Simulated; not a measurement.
**MgO (Fm-3m):V_O, thermodynamic levels from a 54-atom cell**

Wanted: the transition levels of a vacancy in MgO (Fm-3m), from a cell of 54 host atoms with 1 O taken out.

Program: an electronic-structure code. Level of theory: place-levels on r2SCAN runs: charge-transition levels and formation energies with image-charge correction and potential alignment at the atomic sites; PAW set soft_1. Results are calculated unless marked as measured.

The experiments to compare with:

For MgO, rocksalt (bulk crystal), “Electronic structure of alkaline earth and post-transition metal oxides” (2009, arxiv:0908.1581) quotes earlier work: band gap (literature experimental gap) 7.83 eV [Literature value based on experiment; other listed experimental values range from 7.7 to …].

**1. Starting point**

The cell holds 53 atoms: 27 Mg and 26 O. Its edges and angles: a = 8.925 Å, b = 8.925 Å, c = 8.925 Å, α = 60.0°, β = 60.0°, γ = 60.0°. It derives from MgO (space group Fm-3m). Nearest the centre at fractional (0.500, 0.500, 0.500): Mg46 at 2.10 Å, Mg50 at 2.10 Å, Mg34 at 2.10 Å, Mg28 at 2.10 Å, Mg44 at 2.10 Å, Mg32 at 2.10 Å, O29 at 2.98 Å, O12 at 2.98 Å.

Coordinates:

```xyz
53
Lattice="0.0000 6.3112 6.3112 6.3112 0.0000 6.3112 6.3112 6.3112 0.0000" Properties=species:S:1:pos:R:3 pbc="T T T"
Mg    0.0000    0.0000    0.0000
O     2.1037    2.1037    2.1037
Mg    2.1037    2.1037    0.0000
O     4.2075    4.2075    2.1037
Mg    4.2075    4.2075    0.0000
O     6.3112    6.3112    2.1037
Mg    2.1037    0.0000    2.1037
O     4.2075    2.1037    4.2075
Mg    4.2075    2.1037    2.1037
O     6.3112    4.2075    4.2075
Mg    6.3112    4.2075    2.1037
O     8.4150    6.3112    4.2075
Mg    4.2075    0.0000    4.2075
O     6.3112    2.1037    6.3112
Mg    6.3112    2.1037    4.2075
O     8.4150    4.2075    6.3112
Mg    8.4150    4.2075    4.2075
O    10.5187    6.3112    6.3112
Mg    0.0000    2.1037    2.1037
O     2.1037    4.2075    4.2075
Mg    2.1037    4.2075    2.1037
O     4.2075    6.3112    4.2075
Mg    4.2075    6.3112    2.1037
O     6.3112    8.4150    4.2075
Mg    2.1037    2.1037    4.2075
O     4.2075    4.2075    6.3112
Mg    4.2075    4.2075    4.2075
Mg    6.3112    6.3112    4.2075
O     8.4150    8.4150    6.3112
Mg    4.2075    2.1037    6.3112
O     6.3112    4.2075    8.4150
Mg    6.3112    4.2075    6.3112
O     8.4150    6.3112    8.4150
Mg    8.4150    6.3112    6.3112
O    10.5187    8.4150    8.4150
Mg    0.0000    4.2075    4.2075
O     2.1037    6.3112    6.3112
Mg    2.1037    6.3112    4.2075
O     4.2075    8.4150    6.3112
Mg    4.2075    8.4150    4.2075
O     6.3112   10.5187    6.3112
Mg    2.1037    4.2075    6.3112
O     4.2075    6.3112    8.4150
Mg    4.2075    6.3112    6.3112
O     6.3112    8.4150    8.4150
Mg    6.3112    8.4150    6.3112
O     8.4150   10.5187    8.4150
Mg    4.2075    4.2075    8.4150
O     6.3112    6.3112   10.5187
Mg    6.3112    6.3112    8.4150
O     8.4150    8.4150   10.5187
Mg    8.4150    8.4150    8.4150
O    10.5187   10.5187   10.5187
```

Screening for the image-charge correction: ε∞ = 3.24, ε0 = 10.37, from a response run on this crystal (DFPT, PBEsol) at that run's own cell.

The cell's shortest repeat is 8.9 Å.

**2. Charge states**

A transition level is the Fermi level at which two charge states cost the same, so each charge needs its own total energy, at its own relaxed structure.

Each atom starts 0.05 Å or so off its site in a random direction: a symmetric start keeps its symmetry, and would miss off-centre moves and Jahn–Teller distortions. Forces are taken at one point at (¼, ¼, ¼). The cell holds 1 electron more than the neutral one, with a uniform background that keeps it neutral on the whole. The electron count is odd, so at least one spin is unpaired; this run locks the moment at 1 μB.

The sampling was tested on the host first: at the k-points planned (1x1x1 shifted 0.25 0.25 0.25) its energy lies 0.020 eV an atom from the dense-mesh value, under the bound of 0.02 eV set for this test; that bounds the host's error, not the defect's.

One of the inputs; charge, spin and start change from state to state.

qm1_M1.relax/input.yaml

```yaml
crystal:
  lattice:
    - [0.0, 2.10374764, 2.10374764]
    - [2.10374764, 0.0, 2.10374764]
    - [2.10374764, 2.10374764, 0.0]
  atoms:
    - { symbol: Mg, position: [0.0, 0.0, 0.0] }
    - { symbol: O, position: [0.5, 0.5, 0.5] }
  supercell: [3, 3, 3]
  defects: [{ vacancy: 27 }]
total_charge: -1
basis:
  ecutwfc: 500
  xc_grid: 2
hamiltonian:
  xc: r2scan
  pseudopotentials: { kind: paw, paw: { folder: soft_1 } }
kpoints:
  mp_grid: { grid: [1, 1, 1], shift: [0.25, 0.25, 0.25] }
magnetization:
  spin_polarized: true
  initial_magnetization: 1
  spin_locking: { lock_magnetization: hard }
scf:
  occupations: { method: fixed }
  max_iter: 100
output:
  forces: true
  charged_corrections: { epsilon: 3.24, static_epsilon: 10.37 }
relax:
  f_tol: 0.02
  max_steps: 80
  random_displacement: { amplitude: 0.05, seed: 4052 }
checkpoint:
  write: "../qm1_M1.relax.run"
  compress: false
  write_wavefunctions: true
  write_every: 100000
```

Started as:

```console
> dft run input.yaml --threads 4 --pin off --max-ram 7536MiB --backend cpu --events-out ev --progress --plain --runs-dir out
```

Defect states can disperse in a cell of this size, so the energy is taken again at a 2×2×2 shifted mesh, on the relaxed structure.

The run of this state that the levels use, under r2SCAN:

qm1_M1.point/input.yaml

```yaml
crystal:
  checkpoint: "../qm1_M1.relax.run"
  host: checkpoint
total_charge: -1
basis:
  ecutwfc: 500
  xc_grid: 2
hamiltonian:
  xc: r2scan
  pseudopotentials: { kind: paw, paw: { folder: soft_1 } }
kpoints:
  mp_grid: { grid: [2, 2, 2], shift: [0.5, 0.5, 0.5] }
magnetization:
  spin_polarized: true
  initial_magnetization: 1
  spin_locking: { lock_magnetization: hard }
scf:
  occupations: { method: fermi_dirac, width: 0.01 }
  max_iter: 100
output:
  forces: true
  eigenvalues: true
  charged_corrections:
    epsilon: 3.24
    static_epsilon: 10.37
    defect_position: [0.5, 0.5, 0.5]
  eigenstates: { localisation: true }
  populations: true
  efg: {}
checkpoint:
  read: "../qm1_M1.relax.run"
  write: "../qm1_M1.point.run"
  compress: false
  write_wavefunctions: false
  write_every: 100000
```

Relaxations under r2SCAN at one point at (¼, ¼, ¼); times on 4 threads of Arm Neoverse V2, shared host:

```
charge  moment (μB)  occupations    outcome  steps  largest displacement against the far atoms (Å)     time
    −1            1        fixed  converged      5                                            0.01  1.9 min
     0            0        fixed  converged      4                                            0.02     42 s
    +1            1        fixed  converged      4                                            0.10     98 s
    +2            0        fixed  converged      5                                            0.19     47 s
```

Single points under r2SCAN at a 2×2×2 shifted mesh; times on 4 threads of Arm Neoverse V2, shared host:

```
charge  moment (μB)  occupations    outcome     time
    −1            1  fermi-dirac  converged  2.1 min
     0            0  fermi-dirac  converged     51 s
    +1            1  fermi-dirac  converged    2 min
    +2            0  fermi-dirac  converged     54 s
```

Distances (Å) from the ideal centre to the nearest atoms after relaxation with r2SCAN:

```
charge  moment (μB)       1.       2.       3.       4.       5.       6.
    −1            1  Mg 2.11  Mg 2.11  Mg 2.11  Mg 2.11  Mg 2.12  Mg 2.12
     0            0  Mg 2.12  Mg 2.12  Mg 2.12  Mg 2.12  Mg 2.12  Mg 2.12
    +1            1  Mg 2.20  Mg 2.20  Mg 2.20  Mg 2.21  Mg 2.21  Mg 2.21
    +2            0  Mg 2.28  Mg 2.29  Mg 2.29  Mg 2.29  Mg 2.29  Mg 2.29
```

**3. place-levels, r2SCAN**

A charged cell interacts with its images and the background, and its potential has another zero than the host's. place-levels removes the first by a point-charge model, screened by the static dielectric constant since the ions have relaxed around the charge, and the second by comparing potentials at atoms far from the defect.

The host is a run of the defect-free crystal in the same cutoffs, grids and k-points, so that basis and sampling errors cancel in part in the differences. The host is run in a cell of 2 atoms on a matching mesh. Its band edges are searched through the zone by a band path, so the gap is smaller than, or equal to, that on the mesh. Chemical potentials are energies per atom of O (O2 molecule), run with the same functional and cutoff.

levels.point.yaml

```yaml
host:
  run: host.point.run
states: [qm1_M1.point.run, q0.point.run, qp1_M1.point.run, qp2.point.run]
geometry_from:
  qm1_M1.point.run: qm1_M1.relax.run
  q0.point.run: q0.relax.run
  qp1_M1.point.run: qp1_M1.relax.run
  qp2.point.run: qp2.relax.run
chemical_potentials:
  O:
    energy: -565.989614
    dataset: <sha256 of the dataset>
epsilon: 3.24
static_epsilon: 10.37
vertical:
  - { from: qm1_M1.point.run, to: qm1_M1.point_neutral.run }
  - { from: qp1_M1.point.run, to: qp1_M1.point_neutral.run }
  - { from: qp2.point.run, to: qp2.point_neutral.run }
```

Started as:

```console
> dft place-levels levels.point.yaml -- --threads 4 --pin off --max-ram 7536MiB
```

Numbers of over 12 decimals in the logs are rounded to 6 here.

What it wrote:

```text
[... repeated set-up lines and file paths are left out, and long positions are rounded to six places ...]
(+2/+1) 1.628 eV above the valence edge, 4.050 eV under the conduction edge
(+1/0) 3.055 eV above the valence edge, 2.623 eV under the conduction edge
(0/-1) 5.718 eV above the valence edge (+6.870 eV without the band-filling correction), in the conduction band
formation energy of charge +2: +2.702 eV with the Fermi level at the valence edge
formation energy of charge +1: +4.330 eV with the Fermi level at the valence edge
formation energy of charge 0: +7.385 eV with the Fermi level at the valence edge
formation energy of charge -1: +13.103 eV with the Fermi level at the valence edge
vertical -1 to 0: no energy, since no alignment is typed
  the change from vertical[0].from (qm1_M1.point.run) to vertical[0].to (qm1_M1.point_neutral.run): by its potential at epsilon 3.24 it stands at 0.500 0.500 0.500, with an rms radius of about 3.9 Å (2.3 2.3 2.3 Å across the planes of the cell's vectors); [...]
vertical +1 to 0: no energy, since no alignment is typed
  the change from vertical[1].from (qp1_M1.point.run) to vertical[1].to (qp1_M1.point_neutral.run): by its potential at epsilon 3.24 it stands at 0.500 0.500 0.500, with an rms radius of about 1.1 Å (0.6 0.6 0.6 Å across the planes of the cell's vectors); [...]
vertical +2 to 0: no energy, since no alignment is typed
  the change from vertical[2].from (qp2.point.run) to vertical[2].to (qp2.point_neutral.run): by its potential at epsilon 3.24 it stands at 0.500 0.499 0.500, with an rms radius of about 1.2 Å (0.7 0.7 0.7 Å across the planes of the cell's vectors); [...]
  edges by r2scan, gap 5.678 eV; the host is sampled to repeats of 17.85 Å
  the defect's cells are sampled to repeats of 17.85 Å, like sampling
  charge +2: -66901.3864 eV with its correction of +0.687 eV, at epsilon 10.37, aligned at sites: -0.1607 eV, mean over 21 atomic sites at or beyond 4.46 Å from the defect at [0.5000, 0.5000, 0.5000], with -0.000000 for the charge's moments and without [...]
  charge +1: -66892.0743 eV with its correction of +0.096 eV, at epsilon 10.37, aligned at sites: -0.1562 eV, mean over 21 atomic sites at or beyond 4.46 Å from the defect at [0.5000, 0.5000, 0.5000], with -0.000000 for the charge's moments and without [...]
  charge 0: +0.000 eV for its dipole among its images, +0.000 omitted
  charge -1: -66866.7806 eV with its correction of +0.375 eV, at epsilon 10.37, aligned at sites: -0.1227 eV, mean over 21 atomic sites at or beyond 4.46 Å from the defect at [0.5000, 0.5000, 0.5000], with +0.000000 for the charge's moments and without [...]
  of states[3] (qp2.point.run): its alignment with the host at atomic sites is doubtful: the cell is too small to show whether the defect's potential has decayed: take a larger one
  of states[2] (qp1_M1.point.run): its alignment with the host at atomic sites is doubtful: the cell is too small to show whether the defect's potential has decayed: take a larger one; stability_check_not_made
  of states[1] (q0.point.run): its alignment with the host at atomic sites is doubtful: the cell is too small to show whether the defect's potential has decayed: take a larger one
  of states[0] (qm1_M1.point.run): it parts from the run at its places by a charge that spreads by about 2.3 Å along one vector (1.3 Å or more is wide), by its potential at epsilon 3.24, taken for that of held ions (one typed too small widens it), where the [...]
  of vertical[0].from (qm1_M1.point.run): its moments are held at its close (magnetization.spin_locking), by a field of 0.158 eV a Bohr magneton, and its energy and levels are of the state that this holds: a run that lets them go can end lower; [...]
  of vertical[1].from (qp1_M1.point.run): stability_check_not_made
```

The job ended after 0.37 s (4 threads of Arm Neoverse V2, shared host).

Under r2SCAN the gap is 5.68 eV, (+2/+1) 1.63, (+1/0) 3.05, (0/−1) 5.72 (outside the gap) (with band filling) eV.

Levels between the charges placed, in eV above the valence top:

```
        gap (eV)  (+2/+1)  (+1/0)  (0/−1)
r2SCAN      5.68     1.63    3.05    5.72
```

Corrections by state:

```
charge  moment (μB)  image terms and alignment (eV)  band filling (eV)  ε used  over the lowest of its charge, as the program ranks them, band filling apart (eV)
    +2          0.0                           0.687                  -   10.37                                                                              0.000
    +1          1.0                           0.096                  -   10.37                                                                              0.000
     0          0.0                           0.000                  -       -                                                                              0.000
    −1          1.0                           0.375             -1.152   10.37                                                                              0.000
```

The charged structures listed were also run neutral, and place-levels reads from each pair, by the potential or the spins, how wide the charge is by which they differ; that can be the carrier of either run.

```
charge  rms radius (Å)  spread where it is widest against the cell (Å)  wide from (Å)  reading
    +2             1.2                                            0.70           1.26   narrow
    +1             1.1                                            0.63           1.26   narrow
    −1             3.9                                            2.26           1.26     wide
```

The neutral runs of these pairs need not share the spin of the lowest neutral state, and very wide values only mean spread over the cell.

From the program's caveats on the states, each cut to its opening words:

- charge +2, +1 (1 μB), 0, −1 (1 μB): its alignment with the host at atomic sites is doubtful: the cell is too small to show whether the defect's potential has decayed: take a larger one
- charge +1 (1 μB), −1 (1 μB): flagged: stability check not made
- charge −1 (1 μB): it parts from the run at its places by a charge that spreads by about 2.3 Å along one vector (1.3 Å or more is wide), by its potential at epsilon 3.24, taken [...]
- charge −1 (1 μB): a band-filling correction moves a carrier to the host's band edge, which changes its energy by -1.152 eV
- charge −1 (1 μB): the host's ions (past the first shell or, of a walk that freed a part, those that it held) aren't shown at rest: they stand up to 0.010 Å off their sites, 0.18 [...]
- charge −1 (1 μB): its moments are held at its close (magnetization.spin_locking), by a field of 0.158 eV a Bohr magneton, and its energy and levels are of the state that this [...]

Chemical potentials of the elements' reference phases, run alike. Formation energies (elemental references), with the Fermi level at the valence top and at the conduction bottom (gap 5.68 eV):

```
charge  at valence top (eV)  at conduction bottom (eV)  correction included (eV)
    +2                 2.70                      14.06                      0.69
    +1                 4.33                      10.01                      0.10
     0                 7.38                       7.38                      0.00
    −1                13.10                       7.42                     -0.78
```

```
Fermi level (eV)  lowest formation energy (eV)
            0.00                          2.70
            0.52                          3.73
            1.03                          4.77
            1.55                          5.80
            2.06                          6.39
            2.58                          6.91
            3.10                          7.38
            3.61                          7.38
            4.13                          7.38
            4.65                          7.38
            5.16                          7.38
            5.68                          7.38
```

**4. Effect of the sampling**

The relaxations' own energies give the levels at their sampling, for comparison.

levels.relax_mesh.yaml

```yaml
host:
  run: host.relax.run
states: [qm1_M1.relax.run, q0.relax.run, qp1_M1.relax.run, qp2.relax.run]
chemical_potentials:
  O:
    energy: -565.989614
    dataset: <sha256 of the dataset>
```

Started as:

```console
> dft place-levels levels.relax_mesh.yaml -- --threads 4 --pin off --max-ram 7536MiB
```

What it wrote:

```text
(+2/+1) 1.432 eV above the valence edge, 4.227 eV under the conduction edge
(+1/0) 2.843 eV above the valence edge, 2.816 eV under the conduction edge
[...]
formation energy of charge +2: +2.710 eV with the Fermi level at the valence edge
formation energy of charge +1: +4.142 eV with the Fermi level at the valence edge
formation energy of charge 0: +6.985 eV with the Fermi level at the valence edge
formation energy of charge -1: +12.695 eV with the Fermi level at the valence edge
  edges by r2scan, gap 5.659 eV; the host is sampled to repeats of 8.93 Å
[... the lines on each state left out ...]
```

Wall time 0.11 s (4 threads).

Levels between neighbouring charges, in eV above the valence top:

```
                        gap (eV)  (+2/+1)  (+1/0)  (0/−1)
one point at (¼, ¼, ¼)      5.66     1.43    2.84    5.71
  a 2×2×2 shifted mesh      5.68     1.63    3.05    5.72
```

Going from one point at (¼, ¼, ¼) to a 2×2×2 shifted mesh moves the levels that carry no band-filling term by up to 0.21 eV and formation energies against the elements by up to 0.41 eV; band-filling terms, which differ between samplings, are in these energies.

(Continued in part 2 of 2.)

[Logs are printed without paths, hosts, clocks, repeated set-up lines and the standing remarks that a program may print on its own settings, such as how far it seeks lower states.]

[Hosts, paths, dates, database ids (printed as entryN), source tags and the programs' standing remarks are cut or masked in the printed files.]

[Where a table of states has a column of steps, it counts the stored structures, which are thinned; the runs took as many ionic steps or more.]

[A defect's name tells the site on which it was built; relaxed atoms can leave that site.]

[For some hosts the program warned that the k-mesh of the response run may be too coarse for force constants and the static dielectric constant; such warnings are not shown here.]
